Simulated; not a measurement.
# Charge state −1 of N_i (6-fold void) in AlN (F-43m), part 2 of 2

How does the lattice of AlN (F-43m) respond to N_i (6-fold void) at charge −1, and which states lie at the filling edge? The model is a cell of 54 host atoms with 1 N put in.

Plane-wave PAW DFT, r2SCAN; relaxation and single points of a defect supercell at fixed charge in a uniform background.

So far: Set-up; Geometry, r2SCAN.

### Step 2. Geometry, r2SCAN (continued)

Level of this step: plane-wave PAW DFT, r2SCAN; relaxation of all atoms of a defect supercell at fixed charge in a uniform background.

Step by step:

```csv
step,energy less that of the first step (eV),largest force component (eV/Å)
1,0.0000,8.9951
2,-4.5818,5.3850
3,-6.9421,2.4325
4,-7.3905,1.0569
5,-7.6402,0.6965
6,-7.9502,0.6714
7,-8.0648,0.3885
8,-8.0394,0.5619
9,-8.1067,0.3277
10,-8.1481,0.3700
11,-8.2516,0.5044
12,-8.4483,0.7474
13,-8.7576,0.6302
14,-8.9432,0.0933
15,-8.9454,0.0339
16,-8.9444,0.0459
17,-8.9458,0.0121
```

Relaxation steps 8, 16 were tried and not accepted.

The atoms that moved most (Å, from the sites as typed, ahead of the random displacement, the mean shift of all atoms taken out):

```csv
atom,dx,dy,dz,length
N55,-1.085,0.006,0.348,1.140
N2,-0.500,0.515,-0.198,0.745
Al7,0.185,-0.164,0.115,0.273
Al19,-0.124,0.145,0.115,0.223
N44,0.112,-0.089,-0.004,0.143
N32,-0.049,0.072,-0.004,0.087
Al1,0.074,0.034,-0.016,0.083
N38,0.032,-0.026,-0.069,0.080
```

The largest force component ends at 0.0121 eV/Å, within the tolerance of 0.02 eV/Å. The energy fell by 8.95 eV, counted from the randomly displaced start.

Neighbours of N55 at the end:

| atom | distance (Å) |
| --- | --- |
| N2 | 1.491 |
| Al7 | 1.736 |
| Al1 | 1.890 |
| Al3 | 1.892 |
| N44 | 2.466 |
| N38 | 2.700 |
| N40 | 2.702 |
| Al19 | 2.876 |
| Al43 | 2.922 |
| Al45 | 2.925 |

Among the atoms that came to bonding distance: N2–N55 1.49 Å (from 1.81).

### Step 3. Levels and charges at this geometry

Defect states can disperse in a cell of this size, so the energy is taken again at a 2×2×2 shifted mesh, on the relaxed structure. This run also reports how far each state near the gap is spread.

The sampling is now a 2×2×2 shifted mesh.

Contents of qm1.point/input.yaml:

```yaml
crystal:
  checkpoint: "../qm1.relax.run"
  host: checkpoint
total_charge: -1
basis:
  ecutwfc: 500
  xc_grid: 2
hamiltonian:
  xc: r2scan
kpoints:
  mp_grid: { grid: [2, 2, 2], shift: [0.5, 0.5, 0.5] }
scf:
  occupations: { method: fermi_dirac, width: 0.01 }
  max_iter: 100
output:
  forces: true
  eigenvalues: true
  charged_corrections:
    epsilon: 4.64
    static_epsilon: 8.52
    defect_position: [0.875, 0.208333, 0.208333]
  eigenstates: { localisation: true }
  populations: true
  band_densities: [{ bands: [v1, v1] }, { bands: [c1, c1] }]
  write_density: true
  write_potential: true
  volumetric_format: npy
  elf: true
checkpoint:
  read: "../qm1.relax.run"
  write: "../qm1.point.run"
  compress: false
  write_wavefunctions: false
  write_every: 100000
```

Command:

```bash
dft run input.yaml --threads 4 --pin off --max-ram 7536MiB --backend cpu --events-out ev --progress --plain --runs-dir out
```

Numbers of over 12 decimals in the logs are rounded to 6 here.

Output:

```text
[...]
crystal.checkpoint: the structure is that of <dir>, a `relax` run, at its step 17: its result, under r2scan at a charge of -1 e; 55 atoms read, 0 with a starting moment; crystal.structure_sha256 for this input is
[...]
Crystal: 55 atoms, lattice volume = 563.217 Å³
Basis set: ecut = 500 eV, 14331 PW (Γ), exchange–correlation on 144×144×144 points (8 copies of the dense FFT grid, shifted against one another)
Bands: 166, of which v1, the nominal top of the filled ones, is band 111 counted from 1 (110 counted from 0)
Symmetry: 1 space group operations
[...]
k-points: 4 of 8 (time reversal used)
[...]
SCF iter   7: F=-25438.205940 eV  HF=-25438.205940 eV  |F-HF|=4.81e-9  |Δ(HF+E_count)|=   3.04e-8  Δρ=1.69e-6  dr2=1.32e-8  dr2_τ=2.36e-9  ethr=4.50e-11  ⟨swp⟩=15.2  Hψ=4591  notcnv=0
SCF 1 converged in 7 iterations: F = -25438.205940 eV  dr2 = 1.32e-8
[...]
SCF converged after 7 iterations
Free energy (F): -25438.205940 eV
[...]
Internal energy: -25438.205940 eV  (E = F + TS)
E sigma→0 (E₀):  -25438.205940 eV
Fermi energy:    10.085616 eV
[...]
--- Forces (eV/Å), atoms counted from 1 ---
  atom   1  Al     0.02439768     0.02763308    -0.00494133
  atom   2  N      0.16856669    -0.13983134    -0.02257135
  atom   3  Al    -0.00264804    -0.00473092     0.01746459
  atom   4  N     -0.03698719    -0.02961206    -0.03703007
  [... 2 atoms left out ...]
  atom   7  Al     0.00488007    -0.00008455     0.00786773
  [... 32 atoms left out ...]
  atom  40  N     -0.03758963    -0.00797680    -0.10060762
  [... 2 atoms left out ...]
  atom  43  Al     0.04784658     0.03562907     0.04030390
  atom  44  N     -0.01692253    -0.05357756     0.09571281
  atom  45  Al     0.04990599     0.01873286     0.04662459
  [... 9 atoms left out ...]
  atom  55  N     -0.12362676     0.17084328    -0.01618387
  max |Σ_I F_I| component: 2.48e-2 eV/Å
--- Charged-cell corrections in eV (Makov–Payne, q = -1.000 e, ε = 4.640 of the electrons, 8.520 with the ions) ---
[...]
E_corr1          = +0.542689  (monopole, q²α_M/2εL)
  F Makov-Payne    = n/a  (the rows are of the electrons' constant alone; dft place-levels tells what screens the charge)
[...]
--- Band table (eV) ---
[...]
[... further k-points left out ...]
--- Löwdin populations: 55 sites ---
  site symbol       q [e]
     0     Al      1.8429
     1      N      5.7986
     2     Al      1.8437
     3      N      6.0631
  [... 2 atoms left out ...]
     6     Al      1.8699
  [... 32 atoms left out ...]
    39      N      6.0723
  [... 2 atoms left out ...]
    42     Al      1.8646
    43      N      6.0815
    44     Al      1.8649
  [... 9 atoms left out ...]
    54      N      5.7987
  spilling = 0.008758 (of n_electrons = 222.000000)
--- Band densities, each state counted as filled ---
  window                                       electrons  max residual (eV)  cut levels
  bands: [v1, v1]                               2.000000             1.8e-9           0
  bands: [c1, c1]                               2.000000             1.9e-4           0
```

It took 48 s on 4 threads of Arm Neoverse V1, shared host; peak memory 2.5 GiB.

In the SCF lines HF is the Harris–Foulkes energy and dr2 the Hartree energy of the density residual, in eV; the loop may stop once dr2 is under the threshold and the program's other checks hold. Hψ counts applications of the Hamiltonian.

Under r2SCAN at a 2×2×2 shifted mesh the largest force component on this structure is 0.17 eV/Å, so it isn't at rest in these settings.

States next to the filling edge at the first k-point, on the run's own zero (eigenstates.tsv). The participation number counts the atoms that a state is spread over, of 55; bands count from 0.

```csv
spin,band,energy (eV),occupation,participation,largest share on,share
both,105,6.585,2.00,17.6,N40,0.10
both,106,6.595,2.00,32.0,N50,0.05
both,107,6.785,2.00,25.0,N26,0.06
both,108,6.885,2.00,20.6,N2,0.10
both,109,8.303,2.00,4.6,N2,0.32
both,110,8.733,2.00,4.3,N2,0.33
both,111,11.760,0.00,44.0,Al7,0.04
both,112,11.951,0.00,43.8,Al49,0.05
both,113,12.004,0.00,50.0,Al25,0.03
both,114,12.176,0.00,50.0,Al35,0.03
both,115,12.668,0.00,49.8,Al51,0.03
```

Under r2SCAN at the first k-point of a 2×2×2 shifted mesh, the highest filled state is spread over 4 of 55 atoms, and the lowest empty one, 3.03 eV above it, is spread over 44 of 55 atoms.

Valence electrons by atom (Löwdin), nearest atoms first, with the excess over far atoms of the same element, which can also hold differences between inequivalent host sites (the log counts sites from 0):

```csv
atom,distance from the centre (Å),electrons,excess
N55,1.14,5.799,-0.271
Al3,1.77,1.844,-0.035
Al45,1.82,1.865,-0.014
N40,1.88,6.072,0.002
Al7,1.93,1.870,-0.009
N44,1.93,6.082,0.012
N2,2.41,5.799,-0.271
Al1,2.76,1.843,-0.036
```

Smooth density of the highest filled band in the ac plane at fractional y = 0.208, through the centre, with atoms of N within 0.45 Å of it.

Ten steps, logarithmic in the rise over the least value, from '0' (0.00 Å⁻³) to '9' (0.55 Å⁻³), each cell a mean:
```
45420000000000000000000001
12210000000000000000000000
00000000000000000000000000
00000000000000000000000000
00000000000000000000000000
00000000000000000000000000
00000000000000000000000000
00000000000000000000000000
00000000000000000000000000
00000000000000000000000000
00000000000000000000000000
00000000000000000000000000
00000000000000000000000000
00000000000000000000000000
00000000000000000000000000
00000000000000000000000000
00000000000000000000000000
00000000000000000000000000
00000000000000000000112100
21000000000000000000123312
53100000000000000000124435
96410000000000000000023448
98520000000000000000002238
77630000000000000000000114
```
Columns run along a (9.3 Å), rows up along c (9.3 Å). Atoms in or near the plane, at fractional coordinates: N at (0.98, 0.10).

Smooth density of the lowest empty band in the ac plane at fractional y = 0.208, through the centre, with atoms of N within 0.45 Å of it.

Ten steps, logarithmic in the rise over the least value, from '_' (0.01 × 1e-2 Å⁻³) to '@' (2.07 × 1e-2 Å⁻³), each cell a mean:
```
==--==++**########**++==++**########++==++++++==--==
--::::==**########**++====**########**====++++++++==
--::__::==**######**++----==**######**==::--==++++++
==::____::==++**##**++--..::++**####**==::..--==++++
++--::::--====++****++--__..--++****++==::..::--==++
==----++********++====--::--====++==================
--::==**##%%%%%%##==----==++******==--++********++==
==::==##%%@@@@@@%%##==--++**######**++++##########**
++--==**%%@@@@@@@@%%**--++**##%%%%##**++**##%%%%####
**==--++##@@@@@@@@%%##====**##%%%%##**++++**##%%%%##
**++----**##%%@@@@%%**==--==**##%%##**++--==**######
**++--..--++##%%%%##**==::::++**####**++::::==++****
++==::....--++******==--....--==****++==::__::--==++
--::::--============--::--==============--::----====
==::--++******++==----==++******++----==++======++++
++--==**%%%%%%##**++==++**########**==++++++++++++++
++====##%%@@@@@@%%**====**##%%%%%%##**++++++++++++++
======**%%@@@@@@@@##++--++##%%%%%%%%##++==--====++++
==--::==##%%@@@@@@%%**==--++##%%%%%%##**==::::--====
--::..::++##%%@@@@%%##==::--++##%%%%##**==::::==++==
==::....::++##%%%%%%**==....--++******++==::::==****
++--------====**####++--::----==--======--..::==**##
**====++++++++++====--::==++++++++--::====--..--**##
**====++**####****++----++**####**++====++++==--==**
```
Columns run along a (9.3 Å), rows up along c (9.3 Å). Atoms in or near the plane, at fractional coordinates: N at (0.98, 0.10).

Valence density in the ac plane at fractional y = 0.208, through the centre, with atoms of N within 0.45 Å of it. It is the smooth field of the valence electrons, not physical close to the nuclei.

Ten steps, logarithmic in the rise over the least value, from '_' (0.0 e/Å³) to '@' (2.7 e/Å³), each cell a mean:
```
++++==--..____..--==++++==--::..::--==++==--::::--++
----::..________..::------::......::------::::..::::
::....________........::::..............::......::::
--::..____..::::--::::........::----::........::----
++==--..__..::======--::....::--==++==--::....::--==
****++--....::==++**++==::....--++****++--::..::==++
******==::..::==++****++==::..--==**##**++--::::--++
++****++--::..--==******==--..::--++****++==::..::==
==++++==--::..::--==++++==--::..::--++++++==::....::
::------::::......::------::......::--------::......
....::::..............::::......::....::::::........
--::........::------::......::::----::........::::--
====::......--==++==--::....::--==++==--::....::--==
**++==--....--==****++==::..::--++****++--::..::==++
******==::..::==******++--::..--++******==--..::--++
******++--::::--++****++==::..::==++****++--::..::==
==++++==--::..::--==++++==--....::--==++==--::....--
::--------::......::------::......::--------::::::::
::....::..............::::......::......::::--====--
==::..__....::----::::......::::----::....::==******
**==::____..::======--::....::--==++==--::::++##%%%%
@@**==..__..::==++**++==::..::--++****++--::==##@@@@
@@##++::____::==++****++==::::--++******==----**%%@@
%%##++--..__..--==******++--::::==++****++----==**##
```
Columns run along a (9.3 Å), rows up along c (9.3 Å). Atoms in or near the plane, at fractional coordinates: N at (0.98, 0.10).

From the caveats of place-levels on the r2SCAN run of this state at a 2×2×2 shifted mesh, each cut to its opening words:

- charge −1: its alignment with the host at atomic sites is doubtful: the mean over the far sites moves by +0.1318 eV from their farther parts to their nearer, more than [...]
- charge −1: the far atoms show a dipole or second moment of the defect's charge, for which the correction takes or leaves out 0.482 eV: further moments aren't read, and [...]
- charge −1: its displacements don't fall off away from the defect: farther atoms stand 0.024 Å off the host's places

### Step 4. Summary of results

* charge: −1
* total moment: none, the run has no spin polarisation
* energy gained in the first finished relaxation of this state as set up: 8.95 eV, from the start as set up
* largest displacement from the places given at the start: 1.14 Å
* neighbours of N55: N 1.49, Al 1.74, Al 1.89, Al 1.89, N 2.47, N 2.70, N 2.70 Å
* correction by place-levels, image charge and alignment (r2SCAN): 0.12 eV
* highest filled state at the first k-point: spread over 4 of 55 atoms
* lowest empty state at the first k-point: 3.03 eV above it, spread over 44 of 55 atoms

**Reading.** At charge −1 the cell relaxes by 8.95 eV from its start (a figure that depends in part on that start) in its first finished relaxation; after the last one (r2SCAN) atoms stand up to 1.14 Å from the places given at the start; at the first k-point the highest filled state is spread over 4 of 55 atoms and the lowest empty one lies 3.03 eV above it. place-levels (r2SCAN) holds charge −1 at 0 μB (lowest) and 2 μB (1.72 eV over the lowest), and puts (0/−1) at 2.59 eV and (−1/−2) at 4.89 eV (no change of the lowest state) above the valence top, with a gap of 3.93 eV. The energy fell by 8.946 eV from the randomly displaced start; against the sites as typed, N55 ends farthest off, by 1.14 Å, once the mean shift is taken out. N55 ends 1.14 Å from where it was put, so the defect's name tells the start alone. Against a neutral run at the same places, place-levels reads the difference in charge as narrow (0.84 Å where it is widest against the cell, wide from 1.31 Å); the carrier so read can be that of either run. Limits: r2SCAN makes the gap too small and tends to spread out bound carriers; force components of up to 0.17 eV/Å remain in a run at the final settings.

[Logs are printed without paths, hosts, clocks, repeated set-up lines and the standing remarks that a program may print on its own settings, such as how far it seeks lower states.]

[Hosts, paths, dates, database ids (printed as entryN), source tags and the programs' standing remarks are cut or masked in the printed files.]

[A defect's name tells the site on which it was built; relaxed atoms can leave that site.]

[For some hosts the program warned that the k-mesh of the response run may be too coarse for force constants and the static dielectric constant; such warnings are not shown here.]
